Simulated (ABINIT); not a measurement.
**InP (F-43m): the LO frequency by hand**

Wanted: the LO mode of InP (F-43m) from the TO mode and the field response.

Main program and level: ABINIT 10.8.3; DFT LDA, scalar-relativistic, plane waves, HGH norm-conserving pseudopotentials.

The database entry behind the starting cell differs from later determinations by our own check (0.1 to 0.3 % short, probably kX units), so it need not match the best structure at ambient conditions.

### 1. Set-up

Symmetry: F-43m, No. 216, cubic system. The conventional cell has a = 5.727 Å, b = 5.727 Å, c = 5.727 Å, α = 90.00°, β = 90.00°, γ = 90.00°. Nearest to In lie 4 P at 2.48 Å. Nearest to P lie 4 In at 2.48 Å. Farther neighbours are not listed.

This is the cell after its relaxation at this level of theory, not the database cell from which that began.

### 2. What the response run gave

A linear-response run on the relaxed cell, with the response to an electric field; only its zone-centre results are used. Cutoff 24 Ha, k mesh 6×6×6 with shifts.

Numbers of over 12 decimals in the logs are rounded to 6 here.

Output:

```text
[banners, grids, parts of the stress and lines that vanish by symmetry left out]
- input  file    -> dfpt_gamma.abi
- output file    -> dfpt_gamma.abo
- root for input  files -> dfpt_gammai
[...]
DATASET    1 : space group F-4 3 m (#216); Bravais cF (face-center cubic)
[...]
nfft =       46656          nkpt =         432
[...]
DATASET    2 : space group F-4 3 m (#216); Bravais cF (face-center cubic)
[...]
nfft =       46656          nkpt =         432
[...]
DATASET    3 : space group F-4 3 m (#216); Bravais cF (face-center cubic)
[...]
mpw =        1810          nfft =       46656          nkpt =         432
[...]
== DATASET  1 ==================================================================
[...]
cutoff_energies: {ecut:  24.0, pawecutdg:  -1.0, }
[...]
Exchange-correlation functional for the present dataset will be:
  LDA: Perdew-Wang 92 LSD fit to Ceperley-Alder data - ixc=7
[...]
- 15.00000   5.00000     10605                znucl, zion, pspdat
[...]
Perturbation : derivative vs k along direction   1
[...]
-ETOT  1  -8.310077     -8.310E+00 4.611E-01 0.000E+00
 ETOT  2  -8.334380     -2.430E-02 1.039E-02 0.000E+00
 ETOT  3  -8.334610     -2.304E-04 2.491E-04 0.000E+00
 ETOT  4  -8.334616     -5.624E-06 1.027E-05 0.000E+00
 ETOT  5  -8.334616     -1.874E-07 3.225E-07 0.000E+00
[...]
At SCF step   16   max residual=  9.95E-21 < tolwfr=  1.00E-20 =>converged.
[...]
Perturbation : derivative vs k along direction   2
[...]
-ETOT  1  -8.310077     -8.310E+00 4.611E-01 0.000E+00
[...]
At SCF step   16   max residual=  9.95E-21 < tolwfr=  1.00E-20 =>converged.
[...]
Perturbation : derivative vs k along direction   3
[...]
-ETOT  1  -8.310077     -8.310E+00 4.611E-01 0.000E+00
[...]
At SCF step   16   max residual=  9.95E-21 < tolwfr=  1.00E-20 =>converged.
[...]
1        1       3.7118176361    0.0000000000
     1        2      -1.8559088181    0.0000000000
     1        3      -1.8559088181   -0.0000000000
     2        1      -1.8559088181    0.0000000000
     2        2       3.7118176361   -0.0000000000
     2        3       1.8559088181   -0.0000000000
     3        1      -1.8559088181   -0.0000000000
     3        2       1.8559088181   -0.0000000000
     3        3       3.7118176361    0.0000000000
[...]
== DATASET  2 ==================================================================
[...]
cutoff_energies: {ecut:  24.0, pawecutdg:  -1.0, }
[...]
1    1   1    4         2.3543375121         0.0000000000
   2    1   1    4        -0.0000000000         0.0000000000
   3    1   1    4         0.0000000000         0.0000000000
   1    2   1    4        -2.3612832240         0.0000000000
   2    2   1    4         0.0000000000         0.0000000000
[...]
Effective charges, in cartesian coordinates,
[...]
2    4   1    2         0.0000000000         0.0000000000
   3    4   1    2         0.0000000000         0.0000000000
   1    4   2    2        -0.0000000000         0.0000000000
   2    4   2    2        -2.3612832658         0.0000000000
   3    4   2    2         0.0000000000         0.0000000000
   1    4   3    2         0.0000000000         0.0000000000
   2    4   3    2         0.0000000000         0.0000000000
   3    4   3    2        -2.3612832658         0.0000000000
  Phonon wavevector (reduced coordinates) :  0.00000  0.00000  0.00000
 Phonon energies in Hartree :
[...]
Phonon frequencies in cm-1    :
-  7.518963E-01  7.518964E-01  7.518966E-01  3.115327E+02  3.115327E+02
-  3.115327E+02
  Phonon at Gamma, with non-analyticity in the
[...]
Phonon energies in Hartree :
[...]
Phonon frequencies in cm-1    :
-  7.518963E-01  7.518964E-01  7.702937E-01  3.115327E+02  3.115327E+02
-  3.488852E+02
  Phonon at Gamma, with non-analyticity in the
[...]
Phonon energies in Hartree :
[...]
Phonon frequencies in cm-1    :
-  7.518963E-01  7.518966E-01  7.702935E-01  3.115327E+02  3.115327E+02
-  3.488852E+02
  Phonon at Gamma, with non-analyticity in the
[...]
Phonon energies in Hartree :
[...]
Phonon frequencies in cm-1    :
-  7.518964E-01  7.518966E-01  7.702934E-01  3.115327E+02  3.115327E+02
-  3.488852E+02
[...]
== DATASET  3 ==================================================================
[...]
cutoff_energies: {ecut:  24.0, pawecutdg:  -1.0, }
[...]
Exchange-correlation functional for the present dataset will be:
  LDA: Perdew-Wang 92 LSD fit to Ceperley-Alder data - ixc=7
[...]
j1 : displacement of atom   1 along direction   1
[...]
j1 : displacement of atom   2 along direction   1
[...]
j2 : displacement of atom   1 along direction   1
[...]
j2 : displacement of atom   2 along direction   1
[...]
j2 : displacement of atom   1 along direction   1
[...]
j2 : displacement of atom   2 along direction   1
[...]
1          1        0.000000001       -0.000000001       -0.000000001
[...]
1          2       -0.000000000       -0.000000000        0.133392571
[...]
1          3       -0.000000000        0.133392571        0.000000001
[...]
2          1       -0.000000002        0.000000001        0.000000001
[...]
2          2        0.000000000       -0.000000000       -0.133055179
[...]
2          3       -0.000000000       -0.133055180       -0.000000001
[...]
strten2     0.0000000000E+00  0.0000000000E+00  0.0000000000E+00
           strten3     0.0000000000E+00  0.0000000000E+00  0.0000000000E+00
================================================================================
```

```
                       quantity    value
             cell volume Ω (Å³)   46.968
                 mass of In (u)  114.818
                  mass of P (u)   30.974
     Born charge of In, raw (e)    2.354
      Born charge of P, raw (e)   -2.361
                             ε∞    9.695
ω(TO) after the sum rule (cm⁻¹)    311.5
```

### 3. The calculation

The charges must sum to zero over the cell; taking off their mean, -0.004 e, leaves Z* = 2.358 e on In. In the polar mode In moves against P, so the reduced mass is μ = 114.82 × 30.97 / 145.79 = 24.393 u.

A longitudinal wave builds up a field that adds to the restoring force: ω(LO)² = ω(TO)² + 4π Z*² / (μ Ω ε∞), in Hartree atomic units. With μ = 44466 electron masses and Ω = 316.96 bohr³ the second term is 5.1125e-07 Ha², or 24626 cm⁻² (1 Ha = 219474.6 cm⁻¹).

So ω(LO) = √(97051 + 24626) = 348.8 cm⁻¹, and by the Lyddane-Sachs-Teller relation ε₀ = ε∞ (ω(LO)/ω(TO))² = 12.16.

### 4. Check against the program

The analysis program adds the same non-analytic term to the full matrix.

Output:

```text
[banners, grids, parts of the stress and lines that vanish by symmetry left out]
-outvars_anaddb: echo values of input variables ----------------------

 Flags :
[...]
Dielectric Tensor and Effective Charges
[...]
Effective charge tensors after
[...]
1          1        0.000000001       -0.000000001       -0.000000001
[...]
1          2       -0.000000000        0.000000000        0.133223875
[...]
1          3       -0.000000000        0.133223876        0.000000001
[...]
2          1       -0.000000001        0.000000001        0.000000001
[...]
2          2       -0.000000000       -0.000000000       -0.133223875
[...]
2          3       -0.000000000       -0.133223876       -0.000000001
[...]
Phonon wavevector (reduced coordinates) :  0.00000  0.00000  0.00000
 Phonon energies in Hartree :
[...]
Phonon energies in meV     :
-  0.000000E+00  0.000000E+00  0.000000E+00  3.862472E+01  3.862472E+01
-  3.862472E+01
 Phonon frequencies in cm-1    :
-  0.000000E+00  0.000000E+00  0.000000E+00  3.115294E+02  3.115294E+02
-  3.115294E+02
 Phonon frequencies in Thz     :
-  0.000000E+00  0.000000E+00  0.000000E+00  9.339417E+00  9.339417E+00
-  9.339417E+00
 Phonon energies in Kelvin  :
-  0.000000E+00  0.000000E+00  0.000000E+00  4.482213E+02  4.482213E+02
-  4.482213E+02
[...]
-  1  0.00000000E+00  0.00000000E+00  1.93977104E-03
-     0.00000000E+00  0.00000000E+00  0.00000000E+00
-  2  0.00000000E+00  0.00000000E+00  1.93977116E-03
-     0.00000000E+00  0.00000000E+00  0.00000000E+00
[...]
-  1  0.00000000E+00  1.93977104E-03  0.00000000E+00
-     0.00000000E+00  0.00000000E+00  0.00000000E+00
-  2  0.00000000E+00  1.93977116E-03  0.00000000E+00
-     0.00000000E+00  0.00000000E+00  0.00000000E+00
[...]
-  1  1.93977104E-03  0.00000000E+00  0.00000000E+00
-     0.00000000E+00  0.00000000E+00  0.00000000E+00
-  2  1.93977116E-03  0.00000000E+00  0.00000000E+00
-     0.00000000E+00  0.00000000E+00  0.00000000E+00
[...]
-  1  0.00000000E+00 -1.45485733E-07 -1.00748526E-03
-     0.00000000E+00  0.00000000E+00  0.00000000E+00
-  2 -1.09074490E-07  5.39316819E-07  3.73475623E-03
-     0.00000000E+00  0.00000000E+00  0.00000000E+00
[...]
-  1  0.00000000E+00  1.00748526E-03 -1.45485057E-07
-     0.00000000E+00  0.00000000E+00  0.00000000E+00
-  2  0.00000000E+00 -3.73475623E-03  5.39314315E-07
-     0.00000000E+00  0.00000000E+00  0.00000000E+00
[...]
-  1  1.00748527E-03  0.00000000E+00  0.00000000E+00
-     0.00000000E+00  0.00000000E+00  0.00000000E+00
-  2 -3.73475627E-03  0.00000000E+00 -1.09086870E-07
[...]
-  4.324848E+01
 Phonon frequencies in cm-1    :
-  0.000000E+00  0.000000E+00  0.000000E+00  3.115294E+02  3.115294E+02
-  3.488225E+02
 Phonon frequencies in Thz     :
-  0.000000E+00  0.000000E+00  0.000000E+00  9.339417E+00  9.339417E+00
-  1.045744E+01
 Phonon energies in Kelvin  :
-  0.000000E+00  0.000000E+00  0.000000E+00  4.482213E+02  4.482213E+02
-  5.018777E+02
[...]
-  1  0.00000000E+00  0.00000000E+00  1.93977104E-03
[...]
-  2  0.00000000E+00  0.00000000E+00  1.93977116E-03
[...]
Phonon at Gamma, with non-analyticity in the
[...]
Phonon energies in Hartree :
[...]
Phonon energies in meV     :
-  0.000000E+00  0.000000E+00  0.000000E+00  3.862472E+01  3.862472E+01
-  4.324848E+01
 Phonon frequencies in cm-1    :
-  0.000000E+00  0.000000E+00  0.000000E+00  3.115294E+02  3.115294E+02
-  3.488225E+02
 Phonon frequencies in Thz     :
-  0.000000E+00  0.000000E+00  0.000000E+00  9.339417E+00  9.339417E+00
-  1.045744E+01
 Phonon energies in Kelvin  :
-  0.000000E+00  0.000000E+00  0.000000E+00  4.482213E+02  4.482213E+02
-  5.018777E+02
[...]
Phonon at Gamma, with non-analyticity in the
[...]
Phonon energies in Hartree :
[...]
Phonon energies in meV     :
-  0.000000E+00  0.000000E+00  0.000000E+00  3.862472E+01  3.862472E+01
-  4.324848E+01
 Phonon frequencies in cm-1    :
-  0.000000E+00  0.000000E+00  0.000000E+00  3.115294E+02  3.115294E+02
-  3.488225E+02
 Phonon frequencies in Thz     :
-  0.000000E+00  0.000000E+00  0.000000E+00  9.339417E+00  9.339417E+00
-  1.045744E+01
 Phonon energies in Kelvin  :
-  0.000000E+00  0.000000E+00  0.000000E+00  4.482213E+02  4.482213E+02
-  5.018777E+02
[...]
-  1  0.00000000E+00 -1.93977103E-03 -2.28535692E-07
[...]
-  2  0.00000000E+00 -1.93977114E-03 -2.28527717E-07
[...]
-  1  1.93977105E-03  0.00000000E+00  0.00000000E+00
[...]
-  2  1.93977116E-03  0.00000000E+00  0.00000000E+00
[...]
-  1  1.41081564E-04  6.31303417E-04 -7.72384982E-04
[...]
-  2 -5.22990530E-04 -2.34024701E-03  2.86323754E-03
[...]
-  1  8.10419875E-04 -5.27390156E-04 -2.83029719E-04
[...]
-  2 -3.00423321E-03  1.95503969E-03  1.04919352E-03
[...]
-        -0.000000000       0.000000000      -0.000000000
-        -0.000000000      -0.000000000       0.000000000
[...]
-         0.000000000      -0.008623032       0.007047974
-        -0.008623032      -0.000000000       0.001575058
-         0.007047974       0.001575058       0.000000000
[...]
-         0.000000000      -0.003159790      -0.005887870
-        -0.003159790       0.000000000       0.009047659
-        -0.005887870       0.009047659       0.000000000
[...]
Direction                     Dielectric constant
[...]
0.00000   0.00000   1.00000     12.15548869
   1.00000   1.00000   1.00000     12.15548869
-
```

```
    quantity  by hand  program
ω(LO) (cm⁻¹)    348.8    348.8
          ε₀    12.16    12.16
```

### 5. Summary of results

```json
{
  "TO mode": "311.5 cm⁻¹",
  "LO mode": "348.8 cm⁻¹",
  "static dielectric constant": "12.16"
}
```

The LO mode of InP (F-43m) lies at 349 cm⁻¹, 37 cm⁻¹ above the TO mode; the formula meets the program within 0.1 cm⁻¹, as it must for a cubic crystal with one polar mode. ω(LO)² − ω(TO)² goes with Z*²/ε∞: an error of 5 % in ε∞ would move the LO mode by 1.7 cm⁻¹, and semilocal functionals tend to overestimate ε∞. These are harmonic values at zero temperature, at the volume of this functional, for the structure held cubic; stability elsewhere in the zone is no part of this calculation.

Measured cost of this study's runs, whether or not they are used above (ABINIT, LDA, InP, 2 atoms, k-mesh 6×6×6, cutoff 24 Ha), on shared hosts:

| run | hardware | wall time |
| --- | --- | --- |
| single point | 4 MPI ranks of Arm Neoverse V2 | 2.1 s |
| zone-centre linear response | 4 MPI ranks of Arm Neoverse V2 | 2.9 min |
| zone-centre analysis | 1 thread of Arm Neoverse V2 | 0.69 s |

Each time is that of one step. Some steps read the files of earlier runs, which need not all be listed here.

[Host names and launcher messages were left out of these logs when they were recorded.]

[Logs are printed without paths, hosts, clocks, repeated set-up lines and the standing remarks that a program may print on its own settings, such as how far it seeks lower states.]

[Hosts, paths, dates, database ids (printed as entryN), source tags and the programs' standing remarks are cut or masked in the printed files.]
